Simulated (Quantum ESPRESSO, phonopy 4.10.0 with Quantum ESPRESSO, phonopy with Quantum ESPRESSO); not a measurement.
# ThSi2 (P6/mmm): zone-centre modes from displaced atoms

Is this structure of ThSi2 (P6/mmm) stable at the zone centre?

Calculated with Quantum ESPRESSO 7.5; DFT LDA, scalar-relativistic, plane waves, norm-conserving (PseudoDojo; actinides from the unnamed code's generator) pseudopotentials.

**1. The starting structure**

It takes space group P6/mmm (No. 191, hexagonal). The conventional cell has a = 3.985 Å, b = 3.985 Å, c = 4.220 Å, α = 90.00°, β = 90.00°, γ = 120.00°. Nearest to Th lie 12 Si at 3.12 Å. Si has 3 Si at 2.30 Å and 6 Th at 3.12 Å nearest. Farther neighbours are not listed.

**2. Forces on displaced atoms, Quantum ESPRESSO LDA**

At the zone centre all cells move alike, so single atoms of the unit cell are moved, by 0.02 Å along the few directions that symmetry leaves unlike. Plane waves with NC (PseudoDojo; actinides from the unnamed code's generator) potentials: the basis doesn't move with the atoms and converges with the cutoff.

Contents of forces.py:

```python
import os
import numpy as np
from ase.io import read, write
from ase.calculators.espresso import Espresso, EspressoProfile
from glob import glob

def calculator(label):
    return Espresso(profile=EspressoProfile(command='mpirun -n 4 pw.x -nk 4', pseudo_dir=os.path.abspath('pseudo')), directory=label,
                    pseudopotentials={'Th': 'Th.upf', 'Si': 'Si.upf'}, kpts=(12, 12, 10),
                    input_data=dict(ecutwfc=122.0, ecutrho=488.0, occupations='smearing', smearing='mv', degauss=0.01, conv_thr=1e-10,
                                    mixing_beta=0.7, electron_maxstep=200, tprnfor=True, tstress=False))

forces = []
for name in sorted(glob('POSCAR-*')):
    atoms = read(name, format='vasp')
    atoms.calc = calculator(name.replace('POSCAR', 'disp'))
    forces.append(atoms.get_forces())
    print(name, 'energy', round(atoms.get_potential_energy(), 6), 'eV  largest force', round(float(abs(forces[-1]).max()), 5), 'eV/A', flush=True)
np.save('forces.npy', np.array(forces))
```

Contents of POSCAR:

```
Th Si
 1.0000000000000000
     3.9849999999999999    0.0000000000000000    0.0000000000000000
    -1.9924999999999999    3.4511112300000000    0.0000000000000000
     0.0000000000000000    0.0000000000000000    4.2199999999999998
 Th  Si 
   1   2
Direct
  0.0000000000000000  0.0000000000000000  0.0000000000000000
  0.3333333300000000  0.6666666700000001  0.5000000000000000
  0.6666666700000000  0.3333333300000000  0.5000000000000000
```

Contents of displace.py:

```python
import phonopy
from ase.io import read
from phonopy.structure.atoms import PhonopyAtoms
from phonopy.interface.calculator import write_supercells_with_displacements

atoms = read('POSCAR')  # phonopy holds no masses for these elements
cell = PhonopyAtoms(symbols=atoms.get_chemical_symbols(), cell=atoms.cell[:], scaled_positions=atoms.get_scaled_positions(), masses=atoms.get_masses())
ph = phonopy.Phonopy(cell, supercell_matrix=[1, 1, 1], primitive_matrix='P')
ph.generate_displacements(distance=0.02)
write_supercells_with_displacements('vasp', ph.supercell, ph.supercells_with_displacements)
ph.save('phonopy_disp.yaml')
print(len(ph.supercells_with_displacements), 'displaced supercells of', len(ph.supercell), 'atoms')
```

Run with:

```console
$ python displace.py
$ python forces.py
```

Output:

```text
POSCAR-001 energy -12039.469252 eV  largest force 0.16449 eV/A
POSCAR-002 energy -12039.469352 eV  largest force 0.16671 eV/A
```

Elapsed: 28 min, on 4 MPI ranks of Arm Neoverse V1, shared host.

The largest force component is 0.17 eV/Å.

**3. Force constants by phonopy, Quantum ESPRESSO LDA**

Forces over shifts give the constants, symmetry fills in the rest, and the drift of the forces is removed so that the acoustic modes vanish at Γ.

Contents of phonons.py:

```python
import numpy as np
import phonopy

ph = phonopy.load('phonopy_disp.yaml', produce_fc=False, is_nac=False)
f = np.load('forces.npy')
ph.forces = f - f.mean(axis=1, keepdims=True)
ph.produce_force_constants()
ph.symmetrize_force_constants()
ph.run_qpoints([[0, 0, 0]])
print('THz', np.round(ph.qpoints.frequencies[0], 3))
ph.set_irreps([0, 0, 0], degeneracy_tolerance=0.05)
ph.show_irreps()
```

Run with:

```console
$ python phonons.py
```

Output:

```text
THz [-0.    -0.     0.     5.053  5.366  5.366  7.817 13.716 13.716]

-------------------------------
  Irreducible representations
-------------------------------
q-point: [0. 0. 0.]
Point group: 6/mmm
Point group at q-point: 6/mmm

Original rotation matrices:

     1         2         3         4         5         6
 --------  --------  --------  --------  --------  --------
  1  0  0  -1  0  0   1 -1  0  -1  1  0   0 -1  0   0  1  0
  0  1  0   0 -1  0   1  0  0  -1  0  0   1 -1  0  -1  1  0
  0  0  1   0  0 -1   0  0  1   0  0 -1   0  0  1   0  0 -1

     7         8         9        10        11        12
 --------  --------  --------  --------  --------  --------
 -1  0  0   1  0  0  -1  1  0   1 -1  0   0  1  0   0 -1  0
  0 -1  0   0  1  0  -1  0  0   1  0  0  -1  1  0   1 -1  0
  0  0  1   0  0 -1   0  0  1   0  0 -1   0  0  1   0  0 -1

    13        14        15        16        17        18
 --------  --------  --------  --------  --------  --------
  0 -1  0   0  1  0  -1  0  0   1  0  0  -1  1  0   1 -1  0
 -1  0  0   1  0  0  -1  1  0   1 -1  0   0  1  0   0 -1  0
  0  0 -1   0  0  1   0  0 -1   0  0  1   0  0 -1   0  0  1

    19        20        21        22        23        24
 --------  --------  --------  --------  --------  --------
  0  1  0   0 -1  0   1  0  0  -1  0  0   1 -1  0  -1  1  0
  1  0  0  -1  0  0   1 -1  0  -1  1  0   0 -1  0   0  1  0
  0  0 -1   0  0  1   0  0 -1   0  0  1   0  0 -1   0  0  1

Transformation matrix:

 1.000 -0.000  0.000
 0.000  1.000  0.000
 0.000  0.000  1.000

Rotation matrices after transformation matrix:

     E         i        C6        S3        C3        S6
 --------  --------  --------  --------  --------  --------
  1  0  0  -1  0  0   1 -1  0  -1  1  0   0 -1  0   0  1  0
  0  1  0   0 -1  0   1  0  0  -1  0  0   1 -1  0  -1  1  0
  0  0  1   0  0 -1   0  0  1   0  0 -1   0  0  1   0  0 -1

    C2        sgh       C3        S6        C6        S3
 --------  --------  --------  --------  --------  --------
 -1  0  0   1  0  0  -1  1  0   1 -1  0   0  1  0   0 -1  0
  0 -1  0   0  1  0  -1  0  0   1  0  0  -1  1  0   1 -1  0
  0  0  1   0  0 -1   0  0  1   0  0 -1   0  0  1   0  0 -1

   C2''       sgv       C2'       sgd      C2''       sgv
 --------  --------  --------  --------  --------  --------
  0 -1  0   0  1  0  -1  0  0   1  0  0  -1  1  0   1 -1  0
 -1  0  0   1  0  0  -1  1  0   1 -1  0   0  1  0   0 -1  0
  0  0 -1   0  0  1   0  0 -1   0  0  1   0  0 -1   0  0  1

    C2'       sgd      C2''       sgv       C2'       sgd
 --------  --------  --------  --------  --------  --------
  0  1  0   0 -1  0   1  0  0  -1  0  0   1 -1  0  -1  1  0
  1  0  0  -1  0  0   1 -1  0  -1  1  0   0 -1  0   0  1  0
  0  0 -1   0  0  1   0  0 -1   0  0  1   0  0 -1   0  0  1

Character table:

  1 (  -0.000): Not found. Try adjusting tolerance value in IRREPS.
    ( 3,   0.0) ( 3, 180.0) ( 2,   0.0) ( 2, 180.0) ( 0,   0.0) ( 0,   0.0)
    ( 1, 180.0) ( 1,   0.0) ( 0,   0.0) ( 0,   0.0) ( 2,   0.0) ( 2, 180.0)
    ( 1, 180.0) ( 1,   0.0) ( 1, 180.0) ( 1,   0.0) ( 1, 180.0) ( 1,   0.0)
    ( 1, 180.0) ( 1,   0.0) ( 1, 180.0) ( 1,   0.0) ( 1, 180.0) ( 1,   0.0)

  4 (   5.053): B1g
    ( 1,   0.0) ( 1,   0.0) ( 1, 180.0) ( 1, 180.0) ( 1,   0.0) ( 1,   0.0)
    ( 1, 180.0) ( 1, 180.0) ( 1,   0.0) ( 1,   0.0) ( 1, 180.0) ( 1, 180.0)
    ( 1, 180.0) ( 1, 180.0) ( 1,   0.0) ( 1,   0.0) ( 1, 180.0) ( 1, 180.0)
    ( 1,   0.0) ( 1,   0.0) ( 1, 180.0) ( 1, 180.0) ( 1,   0.0) ( 1,   0.0)

  5 (   5.366): E1u
    ( 2,   0.0) ( 2, 180.0) ( 1,   0.0) ( 1, 180.0) ( 1, 180.0) ( 1,   0.0)
    ( 2, 180.0) ( 2,   0.0) ( 1, 180.0) ( 1,   0.0) ( 1,   0.0) ( 1, 180.0)
    ( 0,   0.0) ( 0,   0.0) ( 0,   0.0) ( 0,   0.0) ( 0,   0.0) ( 0,   0.0)
    ( 0,   0.0) ( 0,   0.0) ( 0,   0.0) ( 0,   0.0) ( 0,   0.0) ( 0,   0.0)

  7 (   7.817): A2u
    ( 1,   0.0) ( 1, 180.0) ( 1,   0.0) ( 1, 180.0) ( 1,   0.0) ( 1, 180.0)
    ( 1,   0.0) ( 1, 180.0) ( 1,   0.0) ( 1, 180.0) ( 1,   0.0) ( 1, 180.0)
    ( 1, 180.0) ( 1,   0.0) ( 1, 180.0) ( 1,   0.0) ( 1, 180.0) ( 1,   0.0)
    ( 1, 180.0) ( 1,   0.0) ( 1, 180.0) ( 1,   0.0) ( 1, 180.0) ( 1,   0.0)

  8 (  13.716): E2g
    ( 2,   0.0) ( 2,   0.0) ( 1, 180.0) ( 1, 180.0) ( 1, 180.0) ( 1, 180.0)
    ( 2,   0.0) ( 2,   0.0) ( 1, 180.0) ( 1, 180.0) ( 1, 180.0) ( 1, 180.0)
    ( 0,   0.0) ( 0,   0.0) ( 0,   0.0) ( 0,   0.0) ( 0,   0.0) ( 0,   0.0)
    ( 0,   0.0) ( 0,   0.0) ( 0,   0.0) ( 0,   0.0) ( 0,   0.0) ( 0,   0.0)
```

Worked out from the results:

```yaml
highest_optical_zone_centre_mode_no_lo_to_term: 457.5 cm⁻¹
lowest_optical_zone_centre_mode: 168.5 cm⁻¹
```

No LO-TO term; unit eigenvectors of the mass-weighted matrix. The modes at Γ (shares of kinetic energy by element, %):

```
mode  frequency (cm⁻¹)  Th %  Si %
   1               0.0    81    19
   2               0.0    81    19
   3               0.0    81    19
   4             168.5     0   100
   5             179.0    19    81
   6             179.0    19    81
   7             260.8    19    81
   8             457.5     0   100
   9             457.5     0   100
```

Displacements in mode 4 (168.5 cm⁻¹), the largest set to 1:
```
Th1  0.00  0.00  0.00
Si2  0.00  0.00  1.00
Si3  0.00  0.00 -1.00
```

Displacements in mode 6 (179.0 cm⁻¹), the largest set to 1:
```
Th1  0.00 -0.24  0.00
Si2  0.00  1.00  0.00
Si3  0.00  1.00  0.00
```

The lowest optical mode at Γ lies at 169 cm⁻¹.

**4. Displaced cells: too few iterations**

One setting is spoiled on purpose, to see what the program and the frequencies make of it.

Changes to forces.py since step 2:

```diff
@@ -10,3 +10,3 @@
                     input_data=dict(ecutwfc=122.0, ecutrho=488.0, occupations='smearing', smearing='mv', degauss=0.01, conv_thr=1e-10,
-                                    mixing_beta=0.7, electron_maxstep=200, tprnfor=True, tstress=False))
+                                    mixing_beta=0.7, electron_maxstep=4, tprnfor=True, tstress=False))
```

POSCAR is that of step 2.

displace.py is that of step 2.

Run with:

```console
$ python displace.py
$ python forces.py
```

Output:

```text
AssertionError
```

It took 4.2 min on 4 MPI ranks.

The run stopped without converging: “AssertionError”.

The fault: too few iterations.

The loop was cut before its tolerance; more steps or better mixing are needed.

**5. Results**

```yaml
highest_optical_zone_centre_mode_no_lo_to_term_first_level: 457.5 cm⁻¹
```

**Reading.** With Quantum ESPRESSO LDA the optical modes of ThSi2 at the zone centre run from 169 to 458 cm⁻¹, so it is stable at Γ. These are harmonic frequencies in the cell as listed, which was not relaxed: anharmonic shifts and linewidths are left out, and soft modes can hang on that cell. Spin-orbit coupling is left out, which can matter for the heavy elements here. In a metal the frequencies hang on the k mesh and the smearing, most of all near Kohn anomalies.

[Host names and launcher messages were left out of these logs when they were recorded.]

[Logs are printed without paths, hosts, clocks, repeated set-up lines and the standing remarks that a program may print on its own settings, such as how far it seeks lower states.]

[Hosts, paths, dates, database ids (printed as entryN), source tags and the programs' standing remarks are cut or masked in the printed files.]
